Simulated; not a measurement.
# H_O (−1) in a 90-atom cell of La2O3 (P-3m1), part 2 of 2

Aim: the structure, spin and electronic states of H_O in La2O3 (P-3m1) with charge −1. The model is a cell of 90 host atoms with 1 O taken out and 1 H put in.

Plane-wave PAW DFT, PBE; relaxation and single points of a defect supercell at fixed charge in a uniform background.

So far: Starting point; Relaxing the atoms, PBE.

## Step 2: Relaxing the atoms, PBE (continued)

Level of this step: plane-wave PAW DFT, PBE; relaxation of all atoms of a defect supercell at fixed charge in a uniform background; PAW set soft_1.

The steps of the relaxation:

```
step  energy less that of the first step (eV)  largest force component (eV/Å)
   1                                   0.0000                          1.0815
   2                                  -0.0289                          1.6837
   3                                  -1.2155                          0.3848
   4                                  -1.3255                          0.3281
   5                                  -1.3776                          0.1446
   6                                  -1.3983                          0.0845
   7                                  -1.4078                          0.0457
   8                                  -1.4144                          0.0474
   9                                  -1.4180                          0.0593
  10                                  -1.4330                          0.1099
  11                                  -1.3135                          0.4370
  12                                  -1.4418                          0.0871
  13                                  -1.4458                          0.0748
  14                                  -1.4504                          0.0215
  15                                  -1.4512                          0.0177
  16                                  -1.4520                          0.0105
  17                                  -1.4522                          0.0114
  18                                  -1.4524                          0.0061
```

Relaxation step 11 was tried and not accepted.

The atoms that moved most (Å, from the sites as typed, ahead of the random displacement, the mean shift of all atoms taken out):

```
atom      dx      dy      dz  length
 O74  -0.052   0.088   0.094   0.139
La41   0.043  -0.108  -0.052   0.128
 O44   0.046   0.023   0.110   0.121
La81   0.082   0.062  -0.031   0.107
 O58  -0.031   0.018  -0.091   0.098
 O84  -0.007  -0.056   0.077   0.096
La51  -0.081   0.043  -0.023   0.095
 O48  -0.002  -0.038  -0.079   0.088
```

The largest force component ends at 0.0061 eV/Å, within the tolerance of 0.01 eV/Å. The energy fell by 1.45 eV, counted from the randomly displaced start.

Neighbours of H90 at the end:

```
atom  distance (Å)
La87         2.769
La77         2.771
La47         2.779
La81         2.859
La51         2.861
La41         2.895
 O74         3.061
 O44         3.090
 O84         3.093
 O58         3.098
 O88         3.100
 O48         3.110
```

## Step 3: Levels and charges at this geometry

This run also reports how far each state near the gap is spread, and the spin density at the nuclei.

qm1_M2.point/input.yaml reads:

```yaml
crystal:
  checkpoint: "../qm1_M2.relax_smeared.run"
  host: checkpoint
total_charge: -1
basis:
  ecutwfc: 420
  xc_grid: 2
hamiltonian:
  xc: pbe
  pseudopotentials: { kind: paw, paw: { folder: soft_1 } }
kpoints:
  mp_grid: { grid: [1, 1, 1] }
magnetization:
  spin_polarized: true
  initial_magnetization: 2
  spin_locking: { lock_magnetization: hard }
scf:
  occupations: { method: fermi_dirac, width: 0.01 }
  max_iter: 60
output:
  forces: true
  eigenvalues: true
  charged_corrections:
    epsilon: [4.91, 4.91, 4.84]
    static_epsilon: [26.3, 26.3, 27.07]
    defect_position: [0.666667, 0.666667, 0.5]
  eigenstates: { localisation: true }
  populations: true
  efg: {}
  band_densities: [{ bands: [v1, v1] }, { bands: [c1, c1] }]
  write_density: true
  write_potential: true
  volumetric_format: npy
checkpoint:
  read: "../qm1_M2.relax_smeared.run"
  write: "../qm1_M2.point.run"
  compress: false
  write_wavefunctions: false
  write_every: 100000
```

Run with:

```bash
$ dft run input.yaml --threads 4 --pin off --max-ram 11304MiB --backend cpu --events-out ev --progress --plain --runs-dir out
```

Numbers of over 12 decimals in the logs are rounded to 6 here.

Output:

```text
[...]
crystal.checkpoint: the structure is that of <dir>, a `relax` run, at its step 18: its result, under pbe at a charge of -1 e; 90 atoms read, 0 with a starting moment; crystal.structure_sha256 for this input is
La: projections on atomic orbitals take those of the free atom [Kr 4d10] 4f0 5s2 5p6 5d1 6s2, of charge +0.00 (hamiltonian.pseudopotentials.projection_atoms); the dataset's partial waves leave at most 1.9e-5 of an orbital's norm unspanned inside its sphere
La: output.efg is read without spin–orbit coupling, which moves field gradients at and beside such atoms by some per cent and up to a factor of two; PAW files take it under magnetization.noncollinear and magnetization.spin_orbit
[...]
Crystal: 90 atoms, lattice volume = 1497.829 Å³
Basis set: ecut = 420 eV, 29333 PW (Γ), exchange–correlation on 160×160×180 points (8 copies of the dense FFT grid, shifted against one another)
Bands: 449, of which v1, the nominal top of the filled ones, is band 358 counted from 1 (357 counted from 0)
Symmetry: 1 space group operations
[...]
k-points: 1
[...]
Stability of the state it starts from, as read at its close in the collinear treatment: not read negative (Ritz values of 1 − χ₀K, real part plus size of imaginary part, from 1.1 to 1.7, by its mixing steps under no symmetry); [...]
Starting moments: Σ|m| = 2 μB on 90 of 90 sites; this step starts from the density that it was given
[...]
SCF iter   1: F=—  HF=-255257.307210 eV  |F-HF|=—  |Δ(HF+E_count)|=         —  Δρ=8.22e-7 (↑8.22e-7 ↓8.15e-7)  dr2=3.14e-8  dr2_m=1.45e-10  M=2.000 μB ∫|m|=2.122 μB  β_m=0.30  ethr=1.39e-11  ⟨swp⟩=6.0  Hψ=2331  notcnv=0
[...]
SCF iter   2: F=-255257.307210 eV  HF=-255257.307210 eV  |F-HF|=8.21e-9  |Δ(HF+E_count)|=   2.56e-9  Δρ=4.64e-7 (↑4.64e-7 ↓4.56e-7)  dr2=1.05e-8  dr2_m=8.12e-11  M=2.000 μB ∫|m|=2.122 μB  ethr=4.38e-12  ⟨swp⟩=8.0  Hψ=4508  notcnv=0
SCF 1 converged in 2 iterations: F = -255257.307210 eV  dr2 = 1.05e-8
[...]
SCF converged after 2 iterations
[...]
Magnetization: 2.0000 μB (359.0000 up, 357.0000 down)
Absolute magnetization: 2.1296 μB (∫|ρ↑−ρ↓|, with the PAW one-centre terms)
[...]
Per-site moments (μB) at R_I (Å): [(0.0062529, 0.956975), (0.00254309, 0.969364), (-0.000401023, 0.969364), [... 87 left out ...]
Free energy (F): -255257.307210 eV
[...]
Internal energy: -255257.307210 eV  (E = F + TS)
E sigma→0 (E₀):  -255257.307210 eV
Fermi energy:    13.020520 (↑ 13.074185, ↓ 11.253536) eV
[...]
--- Forces (eV/Å), atoms counted from 1 ---
  atom   1  La    -0.00380009    -0.00105357     0.00303170
  atom   2  La     0.00254989    -0.00485331     0.00146669
  [... 38 atoms left out ...]
  atom  41  La    -0.00043659    -0.00004251    -0.00208201
  [... 2 atoms left out ...]
  atom  44  O     -0.00153972    -0.00097770     0.00230620
  [... 2 atoms left out ...]
  atom  47  La     0.00491701     0.00449153     0.00014999
  [... 3 atoms left out ...]
  atom  51  La    -0.00239591    -0.00089585    -0.00499353
  [... 22 atoms left out ...]
  atom  74  O     -0.00032895    -0.00042304    -0.00185777
  [... 2 atoms left out ...]
  atom  77  La    -0.00146734     0.00104212    -0.00301111
  [... 3 atoms left out ...]
  atom  81  La     0.00351154     0.00549715    -0.00016380
  [... 2 atoms left out ...]
  atom  84  O      0.00040250     0.00139527    -0.00014963
  [... 2 atoms left out ...]
  atom  87  La     0.00114794    -0.00052581    -0.00343351
  [... 2 atoms left out ...]
  atom  90  H      0.00032133    -0.00024684     0.00139222
  max |Σ_I F_I| component: 1.30e-5 eV/Å
--- PAW observables at the nuclei: V_zz in 10²¹ V/m², potentials from the cell's mean, atoms counted from 1 ---
  [... 80 lines on atoms farther from the defect left out ...]
  atom  41  La V_zz =   +14.227983   η = 0.0623   by run symmetry: allowed
            electrostatic potential = -9878.577748 V   contact ρ = 2433316.452451 e/Å³   contact ρ_s (e/Å³): all electrons -0.000400, valence +0.122707
  [... 4 lines on atoms farther from the defect left out ...]
  atom  44  O  V_zz =    +1.470638   η = 0.1381   by run symmetry: allowed
[...]
atom  47  La V_zz =   +13.000486   η = 0.2013   by run symmetry: allowed
[...]
atom  51  La V_zz =   +14.658423   η = 0.0797   by run symmetry: allowed
[...]
atom  74  O  V_zz =    +1.621760   η = 0.7990   by run symmetry: allowed
[...]
atom  77  La V_zz =   +12.951548   η = 0.1973   by run symmetry: allowed
[...]
atom  81  La V_zz =   +15.267894   η = 0.1287   by run symmetry: allowed
[...]
atom  84  O  V_zz =    +1.402395   η = 0.1715   by run symmetry: allowed
[...]
atom  87  La V_zz =   +12.914810   η = 0.1859   by run symmetry: allowed
[...]
atom  90  H  V_zz =    -0.042370   η = 0.1969   by run symmetry: allowed
[...]
F Makov-Payne    = n/a  (the rows are of the electrons' constant alone; dft place-levels tells what screens the charge)
[...]
--- Band table (eV) ---
[...]
--- Löwdin populations: 90 sites ---
  site symbol       q [e]    m [muB]
     0     La     10.1778     0.0190
     1     La     10.1651     0.0108
  [... 38 atoms left out ...]
    40     La     10.2454     0.1389
  [... 2 atoms left out ...]
    43      O      6.5119    -0.0015
  [... 2 atoms left out ...]
    46     La     10.2380     0.1185
  [... 3 atoms left out ...]
    50     La     10.2109     0.0163
  [... 22 atoms left out ...]
    73      O      6.4818     0.0032
  [... 2 atoms left out ...]
    76     La     10.2399     0.1253
  [... 3 atoms left out ...]
    80     La     10.2235     0.0269
  [... 2 atoms left out ...]
    83      O      6.5023    -0.0001
  [... 2 atoms left out ...]
    86     La     10.2438     0.1206
  [... 2 atoms left out ...]
    89      H      1.2733    -0.0032
  spilling = 0.002073 (of n_electrons = 716.000000)
--- Band densities, each state counted as filled ---
  window                                       electrons  max residual (eV)  cut levels
  bands: [v1, v1]                    1.000000 + 1.000000             1.8e-5           0
  bands: [c1, c1]                    1.000000 + 1.000000             2.4e-5           0
```

It took 58 s on 4 threads of Arm Neoverse V1, shared host; peak memory 3.5 GiB; 3.7 min of CPU time.

States next to the filling edge at the first k-point, on the run's own zero (eigenstates.tsv). The participation number counts the atoms that a state is spread over, of 90; bands count from 0.

```
spin  band  energy (eV)  occupation  participation  largest share on  share
down   351        9.239        1.00           53.7               O25   0.04
down   352        9.255        1.00           57.8                O3   0.03
down   353        9.288        1.00           31.6               O20   0.07
down   354        9.305        1.00           29.4               O25   0.07
down   355        9.312        1.00           28.6               O65   0.08
down   356        9.354        1.00           38.5               H90   0.05
down   357       13.153        0.00           68.5              La41   0.03
down   358       13.221        0.00           70.9              La86   0.02
down   359       13.353        0.00           54.6              La81   0.04
down   360       13.361        0.00           59.7              La41   0.04
down   361       13.389        0.00           56.4              La26   0.04
  up   353        9.286        1.00           31.0               O20   0.07
  up   354        9.303        1.00           29.5               O25   0.07
  up   355        9.311        1.00           28.5               O65   0.08
  up   356        9.349        1.00           37.7               H90   0.05
  up   357       12.786        1.00           28.1              La41   0.07
  up   358       12.888        1.00           27.3              La56   0.06
  up   359       13.262        0.00           76.5              La41   0.02
  up   360       13.280        0.00           72.8              La47   0.03
  up   361       13.327        0.00           54.2              La81   0.04
  up   362       13.364        0.00           54.6              La26   0.03
  up   363       13.378        0.00           54.7              La87   0.03
```

Under PBE at the zone centre alone, the highest filled state is spin up, spread over 27 of 90 atoms, and the lowest empty one, 0.27 eV above it, is spin down, spread over 69 of 90 atoms.

Löwdin populations of the atoms near the centre, and their excess over far atoms of the same element, which can also hold differences between inequivalent host sites (the log counts sites from 0):

```
atom  distance from the centre (Å)  electrons  excess
 H90                          0.04      1.273       -
La47                          2.79     10.238   0.066
La87                          2.80     10.244   0.072
La77                          2.80     10.240   0.068
La51                          2.83     10.211   0.039
La81                          2.84     10.224   0.051
La41                          2.87     10.245   0.073
 O74                          3.03      6.482  -0.077
```

The atoms' spheres hold 0.60 of the 2 μB, none over 0.04 μB.

Isotropic hyperfine couplings from the contact spin densities (Fermi contact term with core polarisation, no dipolar part), the largest:

```
atom  isotope  distance from the centre (Å)  contact spin density (e/Å³)  A (MHz)
La61    139La                          4.78                        0.172      8.1
La57    139La                          4.83                        0.156      7.4
La27    139La                          4.83                        0.156      7.3
La66    139La                          6.54                        0.154      7.3
La12    139La                          7.59                        0.146      6.9
La52    139La                          6.53                        0.144      6.8
La16    139La                          6.54                        0.138      6.5
La46    139La                          5.13                       -0.133     -6.2
La72    139La                          5.16                       -0.128     -6.0
La77    139La                          2.80                       -0.123     -5.8
```

Spin density in the ab plane at fractional z = 0.500, through the centre, with atoms of O and H within 0.45 Å of it.

Ten even steps from '0' (-6.68 × 1e-3 e/Å³) to '9' (2.21 × 1e-3 e/Å³), each cell a mean:
```
777777777777778888777666778887776
777777777777778887777777777777777
777777777777777877777777778877777
777777777777777777777788889887777
777777777777777777778888889887777
777777777777777777778777788887777
667777777777777777877666778887777
467777777766677788876414678887776
577777777766777888876446788877765
777777777777777888877678888777777
888777777777777899987789988888778
888777777788877899988899988888788
887777777888778999888998888987788
777777777777778887788888888887788
777777777777677777888766788887777
677777777765677788887303788887776
677777777656777888875226788887776
777777777777777888876677888777777
777777777777778888888888887777777
777777777777777888888888777777777
777777777777777787777877777777777
777777777777777777777777777888877
777777777777777788877766778888777
777777777767677888876545778888776
```
Columns run along a (11.8 Å), rows up along b (11.8 Å). Atoms in or near the plane, at fractional coordinates: O at (0.00, 0.00), O at (0.00, 0.33), O at (0.01, 0.67), O at (0.33, 0.00), O at (0.33, 0.33), O at (0.33, 0.67), O at (0.67, 0.00), O at (0.67, 0.33), H at (0.67, 0.67).

Valence density in the ab plane at fractional z = 0.500, through the centre, with atoms of O and H within 0.45 Å of it. It is the smooth field of the valence electrons, not physical close to the nuclei.

Ten steps, logarithmic in the rise over the least value, from '0' (0.0 e/Å³) to '9' (7.3 e/Å³), each cell a mean:
```
863100024798631000247986310002478
431000124564310001245542100002355
100000012221001100122110000001222
000000001000000000000000000000000
011100000000111000000000000000000
333210000123332100000011110000011
776420001357753100001233210000135
996310013699852000012464210001258
864100125798631000023543100001468
431100124554210000012221000002355
100110012221000000000000000001122
000000001000000000000000000000000
011100000000010000000001110000000
233210010112322100000123321000001
775310001356653100012577531000135
986310013689852100136898631001368
863100025799631000247996310002479
531000124665310001246653100012456
100000112321000000122211010001222
000000001100000000011000000000110
011100000000111000000001110000000
333210000113332100001234321001011
776310001357753100013577531000135
996310013689852100136998521001358
```
Columns run along a (11.8 Å), rows up along b (11.8 Å). Atoms in or near the plane, at fractional coordinates: O at (0.00, 0.00), O at (0.00, 0.33), O at (0.01, 0.67), O at (0.33, 0.00), O at (0.33, 0.33), O at (0.33, 0.67), O at (0.67, 0.00), O at (0.67, 0.33), H at (0.67, 0.67).

Electrostatic potential energy in the ab plane at fractional z = 0.500, through the centre, with atoms of O and H within 0.45 Å of it. With pseudopotentials it is smooth inside the atoms' cores, unlike the true potential.

Values in eV, 13 rows by 16 columns, each cell a mean:
```
 -1  12  11  13  -1  -7  11  11  12   9  -9   8  12  11  13  -6
 12  10  10  12  13  12  10  10  12  13  13  11  10  11  13  13
 12  13  12  10  11  12  12  12  10  10  11  12  12  11  10  11
 -8   9  12  11  11  -6   5  13  10  12  10   9  13  11  12   9
-14  11  11  13  -5 -18   8  12  11  13  -3   8  12  11  13 -12
 13  10  10  13  12  13  11  10  11  13  13  12  10  11  13  12
 12  11  11  10  11  11  11  11  11  11  11  12  11  11  11  11
  6  13  12  10  12  10  12  13  10  11  11   8  13  11  10  12
-21  10  12  12   0 -23   3  12  12  10 -19 -11  13  11  13 -10
  9  11  10  13   3   3  12  10  12  10   0  11  10  11  13   2
 11  10  11  12  12  12  10  10  11  12  12  11  10  11  12  12
 12  13  12  10  11  13  13  13  10  11  13  12  13  11  10  12
-20   8  12  12   7 -17   1  13  11  12 -12 -12  13  11  12   0
```
Columns run along a (11.8 Å; values clipped at the 3rd and 97th percentile), rows up along b (11.8 Å). Atoms in or near the plane, at fractional coordinates: O at (0.00, 0.00), O at (0.00, 0.33), O at (0.01, 0.67), O at (0.33, 0.00), O at (0.33, 0.33), O at (0.33, 0.67), O at (0.67, 0.00), O at (0.67, 0.33), H at (0.67, 0.67).

From the caveats of place-levels on the PBE run of this state at the zone centre alone, each cut to its opening words:

- charge −1 (2 μB): it parts from the run at its places by a charge that spreads by about 3.4 Å along one vector (2.1 Å or more is wide), by its potential at epsilon [4.91, 4.91, [...]
- charge −1 (2 μB): its only k-point is the zone centre, where a defect's energies can be off by tenths of an eV or more
- charge −1 (2 μB): its displacements don't fall off away from the defect: farther atoms stand 0.037 Å off the host's places
- charge −1 (2 μB): flagged: stability check not made

## Step 4: What came out

| Property | Result |
| --- | --- |
| charge | −1 |
| total moment | 2.00 μB, locked in the input |
| energy over the lowest state of this charge, uncorrected | 0.15 eV |
| energy gained in the first finished relaxation of this state as set up | 1.45 eV, from the randomly displaced start |
| largest displacement from the ideal sites | 0.14 Å |
| neighbours of H90 | La 2.77, La 2.77, La 2.78, La 2.86, La 2.86, La 2.89 Å |
| move of H90 off its site | 0.05 Å |
| highest filled state at the first k-point | spin up, spread over 27 of 90 atoms |
| lowest empty state at the first k-point | 0.27 eV above it, spin down, spread over 69 of 90 atoms |

What this shows: At charge −1 the cell relaxes by 1.45 eV from its start (a figure that depends in part on that start) in its first finished relaxation; after the last one (PBE) atoms stand up to 0.14 Å from the ideal sites; at the first k-point the highest filled state is spread over 27 of 90 atoms and the lowest empty one lies 0.27 eV above it. place-levels (PBE) holds charge −1 at 0 μB (lowest) and 2 μB (0.15 eV over the lowest), and puts (+1/−1) at 3.66 eV above the valence top, with a gap of 3.84 eV. Another run of this charge, with another spin or start, lies 0.15 eV lower under PBE at the zone centre alone, a margin that sampling or further relaxation can turn. The energy fell by 1.452 eV from the randomly displaced start; against the sites as typed, O74 ends farthest off, by 0.14 Å, once the mean shift is taken out. Under PBE the spin or a carrier reads as spread out; as far as it is, those hyperfine couplings shrink as the cell grows and aren't those of a centre alone. Limits: sampling at the zone centre alone can move energies of charged and open-shell states by tenths of an eV or more in cells of this size; PBE makes the gap too small and tends to spread out bound carriers; spin–orbit coupling, which can matter with heavy atoms, is left out.

[Logs are printed without paths, hosts, clocks, repeated set-up lines and the standing remarks that a program may print on its own settings, such as how far it seeks lower states.]

[Hosts, paths, dates, database ids (printed as entryN), source tags and the programs' standing remarks are cut or masked in the printed files.]

[A defect's name tells the site on which it was built; relaxed atoms can leave that site.]

[For some hosts the program warned that the k-mesh of the response run may be too coarse for force constants and the static dielectric constant; such warnings are not shown here.]
